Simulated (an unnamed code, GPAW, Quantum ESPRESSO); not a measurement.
# The (100) face of bcc Li (6-atom slab): surface electronic structure, part 3 of 7

Aim: the bands that angle-resolved photoemission would see on the (100) face of bcc Li (6-atom slab), and the vacuum level.

unnamed code, Quantum ESPRESSO 7.5 and GPAW 26.7.0; DFT, PBEsol, plane-wave PAW, default files, scalar-relativistic (the session's first sound run).

So far, work function, upper face (eV): step 3 (relaxing the atoms) 3.06; step 4 (layer-resolved bands, DOS and potential) 3.01.

## (5) Quantum ESPRESSO: self-consistent run

This step: DFT, PBEsol, plane waves, ultrasoft GBRV pseudopotentials, scalar-relativistic (Quantum ESPRESSO 7.5).

The main run's cell is run in Quantum ESPRESSO, with other potentials, to see which digits hang on the program.

File scf.in:

```
&control
  calculation = 'scf'
  prefix = 'pes'
  outdir = './tmp'
  pseudo_dir = './pp'
  tprnfor = .true.
/
&system
  ibrav = 0
  nat = 6
  ntyp = 1
  ecutwfc = 40.0
  ecutrho = 200.0
  occupations = 'smearing'
  nbnd = 19
  smearing = 'fd'
  degauss = 0.00367
/
&electrons
  conv_thr = 6e-09
  mixing_beta = 0.3
  electron_maxstep = 120
  mixing_mode = 'local-TF'
/
ATOMIC_SPECIES
Li 6.9400 li_pbesol_v1.4.uspp.F.UPF
CELL_PARAMETERS angstrom
 3.509300000 0.000000000 0.000000000
 0.000000000 3.509300000 0.000000000
 0.000000000 0.000000000 22.773250000
ATOMIC_POSITIONS crystal
Li 1.000000000 1.000000000 0.691903238
Li 0.500000000 0.500000000 0.613363093
Li 1.000000000 1.000000000 0.538524365
Li 0.500000000 0.500000000 0.461475635
Li 1.000000000 1.000000000 0.386636907
Li 0.500000000 0.500000000 0.308096763
K_POINTS automatic
10 10 1 0 0 0
```

On the command line:

```sh
OMP_NUM_THREADS=1 mpirun -n 8 pw.x -nk 8 -in scf.in > scf.out
```

Output:

```text
Program PWSCF v.7.5 starts

     This program is part of the open-source Quantum ESPRESSO suite
     for quantum simulation of materials; please cite
         "P. Giannozzi et al., J. Phys.:Condens. Matter 21 395502 (2009);
         "P. Giannozzi et al., J. Phys.:Condens. Matter 29 465901 (2017);
         "P. Giannozzi et al., J. Chem. Phys. 152 154105 (2020);
          URL
     in publications or presentations arising from this work. More details at

     Parallel version (MPI & OpenMP), running on       8 processor cores
     Number of MPI processes:                 8
     Threads/MPI process:                     1

     MPI processes distributed on     1 nodes
     279578 MiB available memory on the printing compute node when the environment starts

     Current dimensions of program PWSCF are:
     Max number of different atomic species (ntypx) = 10
     Max number of k-points (npk) =  40000
     Max angular momentum in pseudopotentials (lmaxx) =  4
     Message from routine setup:
     using ibrav=0 with symmetry is DISCOURAGED, use correct ibrav instead

     K-points division:     npool     =       8
     Subspace diagonalization in iterative solution of the eigenvalue problem:
     a serial algorithm will be used

     G-vector sticks info
     --------------------
     sticks:   dense  smooth     PW     G-vecs:    dense   smooth      PW
     Sum         697     561    177                90281    64709   11039

     Using Slab Decomposition

     bravais-lattice index     =            0
     lattice parameter (alat)  =       6.6316  a.u.
     unit-cell volume          =    1892.6164 (a.u.)^3
     number of atoms/cell      =            6
     number of atomic types    =            1
     number of electrons       =        18.00
     number of Kohn-Sham states=           19
     kinetic-energy cutoff     =      40.0000  Ry
     charge density cutoff     =     200.0000  Ry
     scf convergence threshold =      6.0E-09
     mixing beta               =       0.3000
     number of iterations used =            8  local-TF  mixing
     Exchange-correlation= SLA  PW   PSX  PSC
                           (   1   4  10   8   0   0   0)

     celldm(1)=   6.631616  celldm(2)=   0.000000  celldm(3)=   0.000000
     celldm(4)=   0.000000  celldm(5)=   0.000000  celldm(6)=   0.000000

     crystal axes: (cart. coord. in units of alat)
               a(1) = (   1.000000   0.000000   0.000000 )
               a(2) = (   0.000000   1.000000   0.000000 )
               a(3) = (   0.000000   0.000000   6.489400 )

     reciprocal axes: (cart. coord. in units 2 pi/alat)
               b(1) = (  1.000000  0.000000  0.000000 )
               b(2) = (  0.000000  1.000000  0.000000 )
               b(3) = (  0.000000  0.000000  0.154097 )

     PseudoPot. # 1 for Li read from file:
     ./pp/li_pbesol_v1.4.uspp.F.UPF
     Pseudo is Ultrasoft, Zval =  3.0
     Generated by new atomic code, or converted to UPF format
     Using radial grid of  751 points,  5 beta functions with:
                l(1) =   0
                l(2) =   0
                l(3) =   0
                l(4) =   1
                l(5) =   1
     Q(r) pseudized with 10 coefficients,  rinner =    1.150   1.150   1.150

     atomic species   valence    mass     pseudopotential
     Li                3.00     6.94000     Li( 1.00)

     16 Sym. Ops., with inversion, found ( 8 have fractional translation)

   Cartesian axes

     site n.     atom                  positions (alat units)
         1        Li     tau(   1) = (   1.0000000   1.0000000   4.4900366  )
         2        Li     tau(   2) = (   0.5000000   0.5000000   3.9803582  )
         3        Li     tau(   3) = (   1.0000000   1.0000000   3.4946998  )
         4        Li     tau(   4) = (   0.5000000   0.5000000   2.9946998  )
         5        Li     tau(   5) = (   1.0000000   1.0000000   2.5090414  )
         6        Li     tau(   6) = (   0.5000000   0.5000000   1.9993630  )

     number of k points=    21  Fermi-Dirac smearing, width (Ry)=  0.0037
                       cart. coord. in units 2pi/alat
        k(    1) = (   0.0000000   0.0000000   0.0000000), wk =   0.0200000
        k(    2) = (   0.0000000   0.1000000   0.0000000), wk =   0.0800000
        k(    3) = (   0.0000000   0.2000000   0.0000000), wk =   0.0800000
        k(    4) = (   0.0000000   0.3000000   0.0000000), wk =   0.0800000
        k(    5) = (   0.0000000   0.4000000   0.0000000), wk =   0.0800000
        k(    6) = (   0.0000000  -0.5000000   0.0000000), wk =   0.0400000
        k(    7) = (   0.1000000   0.1000000   0.0000000), wk =   0.0800000
        k(    8) = (   0.1000000   0.2000000   0.0000000), wk =   0.1600000
        k(    9) = (   0.1000000   0.3000000   0.0000000), wk =   0.1600000
        k(   10) = (   0.1000000   0.4000000   0.0000000), wk =   0.1600000
        k(   11) = (   0.1000000  -0.5000000   0.0000000), wk =   0.0800000
        k(   12) = (   0.2000000   0.2000000   0.0000000), wk =   0.0800000
        k(   13) = (   0.2000000   0.3000000   0.0000000), wk =   0.1600000
        k(   14) = (   0.2000000   0.4000000   0.0000000), wk =   0.1600000
        k(   15) = (   0.2000000  -0.5000000   0.0000000), wk =   0.0800000
        k(   16) = (   0.3000000   0.3000000   0.0000000), wk =   0.0800000
        k(   17) = (   0.3000000   0.4000000   0.0000000), wk =   0.1600000
        k(   18) = (   0.3000000  -0.5000000   0.0000000), wk =   0.0800000
        k(   19) = (   0.4000000   0.4000000   0.0000000), wk =   0.0800000
        k(   20) = (   0.4000000  -0.5000000   0.0000000), wk =   0.0800000
        k(   21) = (  -0.5000000  -0.5000000   0.0000000), wk =   0.0200000

     Dense  grid:    90281 G-vectors     FFT dimensions: (  30,  30, 200)

     Smooth grid:    64709 G-vectors     FFT dimensions: (  30,  30, 180)

     Initial potential from superposition of free atoms

     starting charge      15.2952, renormalised to      18.0000

     negative rho (up, down):  9.564E-05 0.000E+00
     Starting wfcs are   30 randomized atomic wfcs

     Self-consistent Calculation

     iteration #  1     ecut=    40.00 Ry     beta= 0.30
     Davidson diagonalization with overlap
     ethr =  1.00E-02,  avg # of iterations =  6.1

     negative rho (up, down):  1.533E-05 0.000E+00

[...]
iteration #  8     ecut=    40.00 Ry     beta= 0.30
     Davidson diagonalization with overlap
     ethr =  8.96E-07,  avg # of iterations =  1.7

     total energy              =     -86.16560024 Ry
     estimated scf accuracy    <       0.00007828 Ry

     iteration #  9     ecut=    40.00 Ry     beta= 0.30
     Davidson diagonalization with overlap
     ethr =  4.35E-07,  avg # of iterations =  1.0

     total energy              =     -86.16558694 Ry
     estimated scf accuracy    <       0.00003048 Ry

     iteration # 10     ecut=    40.00 Ry     beta= 0.30
     Davidson diagonalization with overlap
     ethr =  1.69E-07,  avg # of iterations =  2.0

     negative rho (up, down):  9.048E-07 0.000E+00

     total energy              =     -86.16559484 Ry
     estimated scf accuracy    <       0.00000281 Ry

     iteration # 11     ecut=    40.00 Ry     beta= 0.30
     Davidson diagonalization with overlap
     ethr =  1.56E-08,  avg # of iterations =  4.7

     negative rho (up, down):  9.000E-07 0.000E+00

     total energy              =     -86.16559505 Ry
     estimated scf accuracy    <       0.00000119 Ry

     iteration # 12     ecut=    40.00 Ry     beta= 0.30
     Davidson diagonalization with overlap
     ethr =  6.60E-09,  avg # of iterations =  1.5

     negative rho (up, down):  3.083E-06 0.000E+00

     total energy              =     -86.16559504 Ry
     estimated scf accuracy    <       0.00000034 Ry

     iteration # 13     ecut=    40.00 Ry     beta= 0.30
     Davidson diagonalization with overlap
     ethr =  1.90E-09,  avg # of iterations =  2.0

     negative rho (up, down):  5.319E-06 0.000E+00

     total energy              =     -86.16559511 Ry
     estimated scf accuracy    <       0.00000001 Ry

     iteration # 14     ecut=    40.00 Ry     beta= 0.30
     Davidson diagonalization with overlap
     ethr =  7.15E-11,  avg # of iterations =  3.6

     negative rho (up, down):  5.410E-06 0.000E+00

     End of self-consistent calculation

          k = 0.0000 0.0000 0.0000 (  8087 PWs)   bands (ev):

   -47.9727 -47.9727 -47.2275 -47.2195 -47.2098 -47.2045  -4.4913  -3.9292
    -3.0194  -1.8855  -0.7878   0.3980   1.4677   2.4452   2.4948   4.2548
     4.3146   4.3146   5.0188

          k = 0.0000 0.1000 0.0000 (  8129 PWs)   bands (ev):

   -47.9726 -47.9726 -47.2268 -47.2191 -47.2099 -47.2049  -4.3990  -3.8366
    -2.9263  -1.7916  -0.6909   0.4915   1.5674   2.5246   2.5600   3.3081
     4.0937   4.3759   4.4314

          k = 0.0000 0.2000 0.0000 (  8121 PWs)   bands (ev):

   -47.9723 -47.9723 -47.2249 -47.2181 -47.2103 -47.2063  -4.1216  -3.5589
    -2.6492  -1.5186  -0.4242   0.7022   1.7093   1.7374   2.4655   3.0427
     3.2440   3.7845   4.6992

          k = 0.0000 0.3000 0.0000 (  8105 PWs)   bands (ev):

   -47.9719 -47.9719 -47.2220 -47.2167 -47.2110 -47.2084  -3.6571  -3.0970
    -2.1981  -1.1096  -0.1857   0.0662   1.1614   1.2928   2.6509   2.6840
     3.5827   3.6272   3.7854

          k = 0.0000 0.4000 0.0000 (  8044 PWs)   bands (ev):

   -47.9716 -47.9716 -47.2185 -47.2151 -47.2120 -47.2113  -3.0029  -2.4550
    -1.6053  -1.1198  -0.7542  -0.7226   1.0957   1.1615   2.6217   2.6715
     3.4710   3.6405   4.4541

          k = 0.0000-0.5000 0.0000 (  8070 PWs)   bands (ev):

   -47.9715 -47.9715 -47.2150 -47.2150 -47.2132 -47.2132  -2.1590  -2.1590
    -1.6452  -1.6452  -0.9652  -0.9652   1.1494   1.1494   2.6089   2.6089
     3.5800   3.5801   4.5321

          k = 0.1000 0.1000 0.0000 (  8119 PWs)   bands (ev):

   -47.9725 -47.9725 -47.2261 -47.2188 -47.2101 -47.2054  -4.3068  -3.7438
    -2.8326  -1.6966  -0.5922   0.5888   1.6715   2.6220   2.6638   2.9920
     3.7009   3.8885   4.4816

          k = 0.1000 0.2000 0.0000 (  8124 PWs)   bands (ev):

   -47.9722 -47.9722 -47.2243 -47.2178 -47.2104 -47.2066  -4.0294  -3.4656
    -2.5539  -1.4201  -0.3187   0.8150   1.7240   1.8573   2.5146   3.0483
     3.1312   3.6911   4.0717

          k = 0.1000 0.3000 0.0000 (  8086 PWs)   bands (ev):

[...]
3.5810   3.6423   3.8282

          k = 0.1000 0.4000 0.0000 (  8067 PWs)   bands (ev):

[...]
3.5484   3.7206   4.4884

          k = 0.1000-0.5000 0.0000 (  8064 PWs)   bands (ev):

[...]
3.6519   3.6519   4.6125

          k = 0.2000 0.2000 0.0000 (  8097 PWs)   bands (ev):

[...]
3.1327   3.2955   3.7968

          k = 0.2000 0.3000 0.0000 (  8071 PWs)   bands (ev):

[...]
3.1630   3.5965   3.8853

          k = 0.2000 0.4000 0.0000 (  8068 PWs)   bands (ev):

[...]
3.6622   3.8733   3.9503

          k = 0.2000-0.5000 0.0000 (  8054 PWs)   bands (ev):

[...]
3.7951   3.7952   4.6843

          k = 0.3000 0.3000 0.0000 (  8070 PWs)   bands (ev):

[...]
2.8686   3.6500   3.9954

          k = 0.3000 0.4000 0.0000 (  8082 PWs)   bands (ev):

[...]
3.3616   3.4290   4.1859

          k = 0.3000-0.5000 0.0000 (  8068 PWs)   bands (ev):

   -47.9708 -47.9708 -47.2142 -47.2142 -47.2125 -47.2125  -1.4143  -1.4143
    -0.8214  -0.8214   0.0261   0.0261   1.7601   1.7601   2.8884   2.8884
     3.2902   3.2903   4.0260

          k = 0.4000 0.4000 0.0000 (  8118 PWs)   bands (ev):

   -47.9706 -47.9706 -47.2150 -47.2134 -47.2122 -47.2119  -1.6187  -1.0041
    -0.4853  -0.0341   0.2312   1.0544   1.4151   1.7668   1.9345   2.9433
     3.2331   3.3554   3.4097

          k = 0.4000-0.5000 0.0000 (  8104 PWs)   bands (ev):

   -47.9705 -47.9705 -47.2139 -47.2139 -47.2122 -47.2122  -0.9629  -0.9629
    -0.3014  -0.3014   0.7128   0.7128   2.0458   2.0458   2.2881   2.2881
     2.6209   2.6210   3.5628

          k =-0.5000-0.5000 0.0000 (  8116 PWs)   bands (ev):

   -47.9704 -47.9704 -47.2138 -47.2138 -47.2120 -47.2120  -0.7240  -0.7240
    -0.0070  -0.0070   1.1776   1.1776   1.8652   1.8652   1.9891   1.9891
     2.6677   2.7042   2.7067

     the Fermi energy is    -1.1408 ev

!    total energy              =     -86.16559505 Ry
     estimated scf accuracy    <          3.6E-09 Ry
     smearing contrib. (-TS)   =      -0.00169523 Ry
     internal energy E=F+TS    =     -86.16389982 Ry

     The total energy is F=E-TS. E is the sum of the following terms:
     one-electron contribution =    -256.01773444 Ry
     hartree contribution      =     119.17490748 Ry
     xc contribution           =     -19.51799054 Ry
     ewald contribution        =      70.19691769 Ry

     convergence has been achieved in  14 iterations

     Forces acting on atoms (cartesian axes, Ry/au):

     atom    1 type  1   force =     0.00000000    0.00000000   -0.00072030
     atom    2 type  1   force =     0.00000000    0.00000000   -0.00011074
     atom    3 type  1   force =     0.00000000    0.00000000   -0.00061788
     atom    4 type  1   force =     0.00000000    0.00000000    0.00061788
     atom    5 type  1   force =     0.00000000    0.00000000    0.00011074
     atom    6 type  1   force =     0.00000000    0.00000000    0.00072030

     Total force =     0.001351     Total SCF correction =     0.000049

     XML data file, charge density, pseudopotentials, collected wavefunctions

     Called by init_run:

     Called by electrons:

     Called by c_bands:

     Called by *egterg:

     Called by h_psi:

     General routines

     Parallel routines

=------------------------------------------------------------------------------=
   JOB DONE.
=------------------------------------------------------------------------------=
```

This step gave:

```yaml
free_energy: -1172.3426 eV
fermi_energy: -1.141 eV
```

## (6) Quantum ESPRESSO: planar potential

pp.x writes the bare plus Hartree potential and average.x takes its planar mean, whose flat part in the vacuum is the vacuum level.

File pp.in:

```
&inputpp
  prefix = 'pes'
  outdir = './tmp'
  filplot = 'v.dat'
  plot_num = 11
/
```

File average.in:

```
1
v.dat
1.0
400
3
3.779
```

On the command line:

```sh
OMP_NUM_THREADS=1 pp.x -in pp.in > pp.out
OMP_NUM_THREADS=1 average.x < average.in > average.out
```

Output:

```text
[banner, memory and clock lines left out]
Program POST-PROC v.7.5 starts

          URL

     ./tmp/pes.save/

     IMPORTANT: XC functional enforced from input :
     Exchange-correlation= PBESOL
                           (   1   4  10   8   0   0   0)
     Any further DFT definition will be discarded
     Please, verify this is what you really want

     G-vector sticks info

     negative rho (up, down):  5.410E-06 0.000E+00

     Calling punch_plot, plot_num =  11
     Writing data to file  v.dat
     Message from routine chdens:
     namelist plot not found or invalid, exiting
```

This step gave:

| Quantity | Value |
| --- | --- |
| work function, upper face | 3.011 eV |
| work function, lower face | 3.011 eV |

The planar mean, electrostatic potential oscillates, so the rows of the table below give means over windows of 1.71 Å about each position, cut where the curve ends. Its maxima inside the range that stand out by 2 % of the span (Å: eV): 8.0: 0.736, 9.7: 0.545, 11.4: 0.725, 13.1: 0.545, 14.8: 0.736. Its minima: 7.0: -1.27, 8.8: -0.879, 10.5: -0.923, 12.3: -0.923, 13.9: -0.879, 15.8: -1.27.

From the Fermi level. Planar mean, electrostatic potential against z; means over each step:

```tsv
z (Å)	planar mean, electrostatic potential (eV)
0.85	3.01
2.56	3.01
4.28	2.91
5.98	1.25
7.70	-0.216
9.41	-0.229
11.12	-0.127
12.82	-0.242
14.54	-0.115
16.25	0.110
17.96	2.75
19.66	3.00
21.38	3.01
```

[end of part 3 of 7]

[Logs are printed without paths, hosts, clocks, repeated set-up lines and the standing remarks that a program may print on its own settings, such as how far it seeks lower states.]

[Hosts, paths, dates, database ids (printed as entryN), source tags and the programs' standing remarks are cut or masked in the printed files.]

[Maps of the electrostatic potential energy from the unnamed code leave out the sawtooth potential of an applied field or a dipole correction, so their vacuum need not be flat; work functions include it.]
